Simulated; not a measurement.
# Levels of theory for the phonons of InAs (F-43m), part 3 of 3

Which level is worth its cost for the vibrations of InAs (F-43m)?

DFT PBEsol, scalar-relativistic, plane waves, PAW (the session's first sound run).

So far, highest optical mode at the zone centre (no LO-TO term) (cm⁻¹): step 4 (phonons at this level, cutoff 420 eV, level PBEsol, PAW) 208; step 6 (LDA, PAW, cell volume -3.0 %) 214; step 8 (PBE, PAW, cell volume +5.0 %) 198; step 10 (PBE+D3(BJ), PAW, cell volume +1.2 %) 208.

The database entry behind the starting cell differs from later determinations by our own check (about 0.4 % short), so it need not match the best structure at ambient conditions.

### Step 11. Relaxation at the next level, cutoff 500 eV, level r2SCAN, PAW

The meta-GGA r2SCAN uses the kinetic energy density and often gives cells nearer experiment than a GGA. The cell is relaxed at this level first, starting from the base cell; the level goes from PBEsol, PAW to r2SCAN, PAW, with a cutoff of 500 eV.

This step: DFT r2SCAN, scalar-relativistic, plane waves, PAW.

Input file input.yaml:

```yaml
crystal:
  lattice:
    - [0.0, 3.0433151339, 3.0433151339]
    - [3.0433151339, 0.0, 3.0433151339]
    - [3.0433151339, 3.0433151339, 0.0]
  atoms:
    - { symbol: In, position: [0.0, 0.0, 0.0] }
    - { symbol: As, position: [0.25, 0.25, 0.25] }
kpoints:
  mp_grid: { grid: [12, 12, 12] }
hamiltonian:
  xc: r2scan
scf:
  occupations: { method: methfessel_paxton, width: 0.2 }
output:
  forces: true
  stress: true
  eigenvalues: true
relax:
  adjacent_minimum: "off"
  f_tol: 0.001
  max_steps: 60
  cell: { stress_tol: 0.01 }
```

Command:

```sh
> dft run input.yaml --threads 8 --pin off --max-ram 16384MiB --backend cpu --events-out ev --progress --plain --runs-dir out
```

Numbers of over 12 decimals in the logs are rounded to 6 here.

Output:

```text
[...]
Crystal: 2 atoms, lattice volume = 56.373 Å³
Basis set: ecut = 500 eV, 1459 PW (Γ), exchange–correlation on 128×128×128 points (64 copies of the dense FFT grid, shifted against one another)
Bands: 18, of which v1, the nominal top of the filled ones, is band 14 counted from 1 (13 counted from 0)
Symmetry: 24 space group operations
[...]
k-point 71: bands = [... 10 lower, -2.8649, 1.5561, 4.3046, 4.4094, 11.6702, 11.7892, 12.6201, 13.7009]
--- Relaxed structure (3 steps of the walk, 3 accepted, 1 SCFs on fresh bases) ---
[...]
cell:  # Å, volume = 57.0058 Å³
    - [0, 3.054661, 3.054661]
    - [3.054661, 0, 3.054661]
    - [3.054661, 3.054661, 0]
  atoms:
    - { symbol: In, position: [0, 0, 0] }
    - { symbol: As, position: [0.25, 0.25, 0.25] }
[key lines of the parts left out:]
SCF converged after 7 iterations
Free energy (F): -10477.179294 eV
Fermi energy:    7.264336 eV
P = ⅓ Tr σ = -0.0048 GPa (-0.048 kbar)
```

It took 20 s on 8 threads of Arm Neoverse N1, shared host; peak memory 0.65 GiB.

The steps of the relaxation:

```
step  energy less that of the first step (eV)  largest force component (eV/Å)  pressure (GPa)  volume (Å³)
   1                                   0.0000                          0.0000            0.65        56.37
   2                                  -0.0009                          0.0000           -0.28        57.28
   3                                  -0.0012                          0.0000           -0.01        57.01
  4*                                  -0.0013                          0.0000            0.00        57.01
```

Relaxation steps marked * repeat the geometry before them on a plane-wave basis chosen anew for their cell, so energy and pressure can jump there.

The run keeps the 24 symmetry operations that it works with, so distortions that break them were not tested.

```
conventional cell, symmetrised  before  after  change
                         a (Å)   6.087  6.109  +0.4 %
                         b (Å)   6.087  6.109  +0.4 %
                         c (Å)   6.087  6.109  +0.4 %
              volume (Å³/atom)   28.19  28.50  +1.1 %
```

The relaxed structure:

```cif
data_structure
_symmetry_space_group_name_H-M 'P 1'
_symmetry_Int_Tables_number 1
_cell_length_a 4.3199
_cell_length_b 4.3199
_cell_length_c 4.3199
_cell_angle_alpha 60.000
_cell_angle_beta 60.000
_cell_angle_gamma 60.000
_cell_volume 57.01
loop_
_atom_site_label
_atom_site_type_symbol
_atom_site_fract_x
_atom_site_fract_y
_atom_site_fract_z
_atom_site_occupancy
In1 In 0.00000 0.00000 0.00000 1
As2 As 0.25000 0.25000 0.25000 1
```

The volume is 28.50 Å³/atom, +1.1 % against the base level.

The cell grew by 1.1 % in volume.

### Step 12. Phonons at this level, cutoff 500 eV, level r2SCAN, PAW

Phonons at this level's own cell.

input.yaml, the sections that differ from step 11:

```yaml
crystal:
  lattice:
    - [0.0, 3.0546610122, 3.0546610122]
    - [3.0546610122, 0.0, 3.0546610122]
    - [3.0546610122, 3.0546610122, 0.0]
  atoms:
    - { symbol: In, position: [0.0, 0.0, 0.0] }
    - { symbol: As, position: [0.25, 0.25, 0.25] }
output:
  eigenvalues: true
phonons:
  method: dfpt
# kpoints, hamiltonian, scf: as in step 11
# relax: removed
```

Output:

```text
[...]
Crystal: 2 atoms, lattice volume = 57.006 Å³
Basis set: ecut = 500 eV, 1459 PW (Γ), exchange–correlation on 160×160×160 points (125 copies of the dense FFT grid, shifted against one another)
Bands: 18, of which v1, the nominal top of the filled ones, is band 14 counted from 1 (13 counted from 0)
Symmetry: 24 space group operations
k-points: 280 of 1728 (irreducible under 4 space group operations, time reversal used)
[...]
k-point 1: bands = [... 10 lower, -4.8156, 6.0418, 7.1192, 7.1192, 8.2164, 11.4948, 11.6049, 11.6049]
  k-point 2: bands = [... 10 lower, -4.6071, 4.7745, 6.9040, 6.9040, 8.7048, 11.8534, 11.9121, 11.9121]
  k-point 279: bands = [... 10 lower, -2.8649, 1.5561, 4.3046, 4.4094, 11.6702, 11.7892, 12.6201, 13.7009]
[...]
ASR residual: 2.113e-5 → 0.000e0 eV/Å²; symmetrization residual: 7.105e-6 eV/Å²
  ASR residual per site (eV/Å²): 2.11e-5 6.04e-6
  Γ frequencies (cm⁻¹): 0.00 0.00 0.00 208.84 208.84 208.84
[...]
[key lines of the parts left out:]
SCF converged after 9 iterations
Free energy (F): -10477.179350 eV
Fermi energy:    7.264337 eV
```

Elapsed: 91 s, on 8 threads; peak memory 2.1 GiB.

The highest optical mode at the zone centre (no LO-TO term) is 208.8 cm⁻¹, +0.9 cm⁻¹ against the base run, at a volume +1.1 % from the base.

### Step 13. The series together

Times are for 8 threads of Arm Neoverse N1, shared host. The runs compared:

```
no.            level  highest optical mode at the zone centre (no LO-TO term) (cm⁻¹)  volume per atom (Å³)  time  memory (GiB)
  1      PBEsol, PAW                                                           208.0                 28.19  14 s          0.83
  2         LDA, PAW                                                           213.8                 27.35  13 s          0.79
  3         PBE, PAW                                                           198.1                 29.60  15 s          0.85
  4  PBE+D3(BJ), PAW                                                           207.9                 28.53  15 s          0.83
  5      r2SCAN, PAW                                                           208.8                 28.50  91 s           2.1
```

### Step 14. The ladder

All rungs together, with their cost.

Cost is the CPU time of the rung's last relaxation and its phonon run. Ladder, by row:

```
          level  volume (Å³/atom)  gap on mesh (eV)  highest optical mode at Γ (cm⁻¹)  lowest solved mode, acoustic zeros apart (cm⁻¹)  highest frequency (cm⁻¹)  zero-point energy (eV/cell)  mean ε∞  core-minutes
    PBEsol, PAW             28.19                 0                               208                                              208                         –                            –        –           2.2
       LDA, PAW             27.35                 0                             213.8                                            213.8                         –                            –        –           2.6
       PBE, PAW              29.6                 0                             198.1                                            198.1                         –                            –        –           2.8
PBE+D3(BJ), PAW             28.53                 0                             207.9                                            207.9                         –                            –        –           2.5
    r2SCAN, PAW              28.5             0.082                             208.8                                            208.8                         –                            –        –          14.1
```

### Step 15. Results

```
highest optical mode at the zone centre (no LO-TO term), PBEsol, PAW     : 208 cm⁻¹
highest optical mode at the zone centre (no LO-TO term), LDA, PAW        : 214 cm⁻¹
highest optical mode at the zone centre (no LO-TO term), PBE, PAW        : 198 cm⁻¹
highest optical mode at the zone centre (no LO-TO term), PBE+D3(BJ), PAW : 208 cm⁻¹
highest optical mode at the zone centre (no LO-TO term), r2SCAN, PAW     : 209 cm⁻¹
```

By the CPU time of the phonon run, the cheapest rung within 2 % of the dearest one (r2SCAN, PAW, 209 cm⁻¹) in this frequency is PBEsol, PAW (208 cm⁻¹). Cost alone does not say which rung is right; that takes a measurement or a higher method. Across the rungs the highest optical mode at the zone centre (no LO-TO term) spans 198 cm⁻¹ (PBE, PAW) to 214 cm⁻¹ (LDA, PAW), a spread of 7.5 % of the base value, while the cell spans 27.35 (LDA, PAW) to 29.60 Å³/atom (PBE, PAW). The phonon runs cost from 92 s (LDA, PAW) to 12 min (r2SCAN, PAW) of CPU time. The gap on the mesh is under 0.05 eV for PBEsol, PAW, LDA, PAW, PBE, PAW and PBE+D3(BJ), PAW and larger for the other rungs. Where the functional closes the gap at Γ, the partly filled states at that one point of a Γ-centred mesh soften the zone-centre modes by up to a few per cent. With no gap, or one that is small against the smearing, the frequencies hang on the k mesh and the smearing, most of all near Kohn anomalies. A semilocal functional can close a gap that the real compound would have, so the metallic treatment may be an artefact of the level. In the phonons the program treats the change of the C6 weights of the dispersion term with coordination only in part. These are harmonic frequencies at zero temperature: anharmonic shifts, linewidths and thermal expansion are left out.

[Logs are printed without paths, hosts, clocks, repeated set-up lines and the standing remarks that a program may print on its own settings, such as how far it seeks lower states.]

[Hosts, paths, dates, database ids (printed as entryN), source tags and the programs' standing remarks are cut or masked in the printed files.]
